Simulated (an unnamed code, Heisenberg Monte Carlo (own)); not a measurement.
# From J_ij to an ordering temperature, by hand: EuO

Given the computed couplings of EuO, work out by hand what they imply, and check the program's own numbers.

Program: the unnamed code. Level of theory: PBEsol with U = 6 eV on Eu f; plane-wave spin-polarised DFT, collinear, default PAW files, exchange couplings from one run's states. Results are calculated unless marked as measured.

The experiments to compare with:

For EuO (bulk crystal), “Measurements of thermodynamic and transport properties of EuC2: a low-temperature analogue of EuO” (2011, arxiv:1103.0980) quotes earlier work: ordering temperature (Curie temperature, quoted) 69 K [literature value quoted in passing, without reference or sample details].

In doubt: couplings from runs with rigid moments are approximate, which bears on exchange couplings and what follows from them.

## Step 1: The structure

Symmetry: Fm-3m, No. 225, cubic system. Conventional cell: a = 5.144 Å, b = 5.144 Å, c = 5.144 Å, α = 90.00°, β = 90.00°, γ = 90.00°. Nearest to Eu lie 6 O at 2.57 Å. Nearest to O lie 6 Eu at 2.57 Å. Farther neighbours and most contacts between anions are not listed.

## Step 2: Given

The input, input.yaml:

```yaml
crystal:
  lattice:
    - [0.0, 2.57195, 2.57195]
    - [2.57195, 0.0, 2.57195]
    - [2.57195, 2.57195, 0.0]
  atoms:
    - { symbol: Eu, position: [0.0, 0.0, 0.0], spin: 6.8 }
    - { symbol: O, position: [0.5, 0.5, 0.5] }
magnetization:
  spin_polarized: true
kpoints:
  mp_grid: { grid: [10, 10, 10] }
  band_path:
    path:
      - [0.0, 0.0, 0.0]
      - [0.5, 0.0, 0.5]
      - [0.625, 0.25, 0.625]
      - [0.375, 0.375, 0.75]
      - [0.0, 0.0, 0.0]
      - [0.5, 0.5, 0.5]
      - [0.5, 0.25, 0.75]
    npoints: 11
hamiltonian:
  xc: pbesol
  hubbard:
    sites: [{ species: Eu, l: f, u_eff: 6.0 }]
    projectors: ortho-atomic
scf:
  occupations: { method: fermi_dirac, width: 0.05 }
  lower_state_search: "off"
output:
  write_bands: true
  eigenstates:
    nscf_kmesh: { grid: [10, 10, 10] }
    top_band: c36
    exchange_couplings: { magnetic: [{ species: Eu }] }
checkpoint:
  read: ground.run
```

Started as:

```
$ dft run input.yaml --threads 4 --pin off --max-ram 8192MiB --backend cpu --events-out ev --progress --plain --runs-dir out
```

Numbers of over 12 decimals in the logs are rounded to 6 here.

The log of the run:

```text
[...]
k-point 1 ↑: bands = [... 8 lower, 11.4395, 11.8462, 11.8462, 11.8828, 12.4285, 12.5038, 12.5038, 14.1469, ... 3 higher]
  k-point 2 ↑: bands = [... 8 lower, 11.4752, 11.7661, 11.7661, 11.8853, 12.1612, 12.2470, 12.2470, 15.3328, ... 3 higher]
  k-point 46 ↓: bands = [... 8 lower, 15.5231, 17.3939, 19.2473, 21.8241, 21.9907, 22.0705, 22.3004, 22.3075, ... 3 higher]
Occupation matrices written to <dir>
[key lines of the parts left out:]
SCF converged after 2 iterations
Magnetization: 7.0000 μB (15.0000 up, 8.0000 down)
Free energy (F): -9227.953607 eV
Fermi energy:    12.705373 eV
```

The job ended after 66 s (4 threads of Arm Neoverse N1, shared host; peak memory 1.4 GiB; 4 min of CPU time).

This run about the ferromagnetic state, at constrained moments, gave the couplings below. The convention is E = −Σ J_ij e_i·e_j over ordered pairs of unit vectors, so every pair counts twice and J > 0 favours parallel moments. The Eu atoms that carry the moments see the same couplings, so one of them stands for all; s is +1 for neighbours whose moment is parallel in this state and −1 for opposed ones.

```
distance (Å)  neighbours z   s  J (meV)
        3.64            12  +1     1.49
        5.14             6  +1     0.41
        6.30            24  +1   0.0154
        7.27            12  +1   0.0152
```

Shells beyond 7.27 Å are left out: from this cut on the running sum stays, over the next shells, within 2.5 % of the sum out to 10.9 Å, so closeness to the program's value is partly built in; the exercise shows the formula.

## Step 3: Mean-field temperature

In mean field each spin sees h = 2 J₀ m along its own direction, with J₀ = Σ z s J (the 2 comes from counting each pair twice). For classical unit spins m = coth x − 1/x with x = h/k_BT, which is x/3 for small x, so order sets in at k_BT = 2 J₀/3.

| distance (Å) | z × s × J | term (meV) | running J₀ (meV) | 2 J₀/3k_B (K) |
| --- | --- | --- | --- | --- |
| 3.64 | 12 × (+1) × (1.49) | 17.9 | 17.9 | 138 |
| 5.14 | 6 × (+1) × (0.41) | 2.46 | 20.3 | 157 |
| 6.30 | 24 × (+1) × (0.0154) | 0.370 | 20.7 | 160 |
| 7.27 | 12 × (+1) × (0.0152) | 0.182 | 20.9 | 162 |

With k_B = 0.08617 meV/K: T = 2 × 20.89 / (3 × 0.08617) = 162 K. The program, summing all shells, gives 166 K.

## Step 4: Spin waves

A small precession e_i ∝ exp(iq·R_i) about the ferromagnet obeys ħω(q) = (2g/μ)[J(0) − J(q)], without damping, with g = 2, μ = 6.999 the moment in Bohr magnetons that a rotation carries, and J(q) = Σ J cos(q·R). At the point W, q = (0.500, 0.250, 0.750) in fractions of the reciprocal vectors:

| distance (Å) | z | Σ cos(q·R) | (z − Σ cos) × J (meV) |
| --- | --- | --- | --- |
| 3.64 | 12 | -4.00 | 23.8 |
| 5.14 | 6 | 2.00 | 1.64 |
| 6.30 | 24 | 8.00 | 0.246 |
| 7.27 | 12 | -4.00 | 0.243 |

The sum is 26.0 meV, so ħω = 4 × 25.97 / 6.999 = 14.8 meV. The program's branch has 15.2 meV there.

## Step 5: Spin-wave stiffness

For small q, 1 − cos(q·R) ≈ (q·R)²/2, and the mean over directions gives q²R²/6. So ħω = D q² with D = (4/μ) Σ z J R²/6 = 31.1 meV Å² from the listed shells; the program's fit gives 35.1 meV Å². The weight R² lets far shells count more here than in J₀, so the short table is less accurate for D.

## Step 6: Energies of other orders

The energy of a collinear order is −Σ z s J a spin, with the signs s of that order. Summed by program over every pair out to 10.9 Å, against the free energies of self-consistent runs at a smearing of 0.05 eV (meV a magnetic atom, above «ferro +»; q in fractions of the reciprocal vectors of the smallest cell):

| typed order | from the couplings | self-consistent | largest moment (μB) |
| --- | --- | --- | --- |
| antiferro q=(0,0,1/2) +− | 23.7 | 22.9 | 6.75 |
| antiferro q=(0,1/2,1/2) +− | 25.0 | 24.0 | 6.74 |

## Step 7: Summary of results

| Item | Value |
| --- | --- |
| J₀ from the table | 20.9 meV |
| mean-field temperature by hand | 162 K |
| mean-field temperature of the program | 166 K |
| magnon at W, by hand and by the program | 14.8 and 15.2 meV |
| spin-wave stiffness, by hand and by the program | 31.1 and 35.1 meV Å² |

What this shows: The table gives J₀ = 20.9 meV and a mean-field temperature of 162 K, 2.8 % from the program's value. Summed by distance, the neighbours at 3.64 Å support the order most, with 17.9 meV. The couplings miss the energies of the other orders by up to 4 %; leaving out the last 1 Å of pairs moves the sums by up to 0.0371 meV. Fluctuations lower the estimate: 133 K by Tyablikov, 128 K by Monte Carlo (own code), smoothed heat-capacity peak and 143 K by its susceptibility peak, against 166 K in mean field. Possible causes of the miss against experiment: the U used is a customary value.

To bear in mind: The temperatures are classical; the common factor (S+1)/S = 1.3 would raise each of them and widen every miss. On simple test lattices, Monte Carlo cells of this size put the heat-capacity peak about 5 % under the transition. In sibling runs with other settings (the kind of rotation and strain; 1 of 7 at rigid moments) the mean-field temperature, where this order stays the lowest by its couplings, runs from 106 to 268 K. This exercise is set only for crystals whose listed pairs give the program's mean-field value within 4 %, so that agreement is no test of the method. Temperatures are for classical spins of fixed length. Couplings of f moments are uncertain: rigid ones can be several times the constrained ones, and both can miss. The cell is a database entry; whether it is the phase that this substance takes at low temperature was not checked, so the results belong to this structure alone. The program's own search for lower states was off in the run that this rests on. The 4f shell is half filled, so it carries no orbital moment to first order.

Computed beside measured:

| quantity | measured | mean field, by hand | Tyablikov | Monte Carlo (own code), smoothed heat-capacity peak | its susceptibility peak |
| --- | --- | --- | --- | --- | --- |
| ordering temperature (K) | 69 | 162 (+134.3 %) | 133 (+93.2 %) | 128 (+86.0 %) | 143 (+107.4 %) |

Measured values from arxiv:1103.0980 (2011).

**Verdict.** For the ordering temperature, of the levels listed nearest comes Monte Carlo (own code), smoothed heat-capacity peak (+86.0 %) and farthest mean field, by hand (+134.3 %). No cell relaxation is part of this session.

[Logs and program files are shortened in this print: banners, set-up blocks, solver, clock and traceback lines can be left out without a mark of their own.]

[Logs are printed without paths, hosts, clocks, repeated set-up lines and the standing remarks that a program may print on its own settings, such as how far it seeks lower states.]

[Hosts, paths, dates, database ids (printed as entryN), source tags and the programs' standing remarks are cut or masked in the printed files.]

[Where a cell is said to come from a database of computed structures, the database is the Materials Project.]
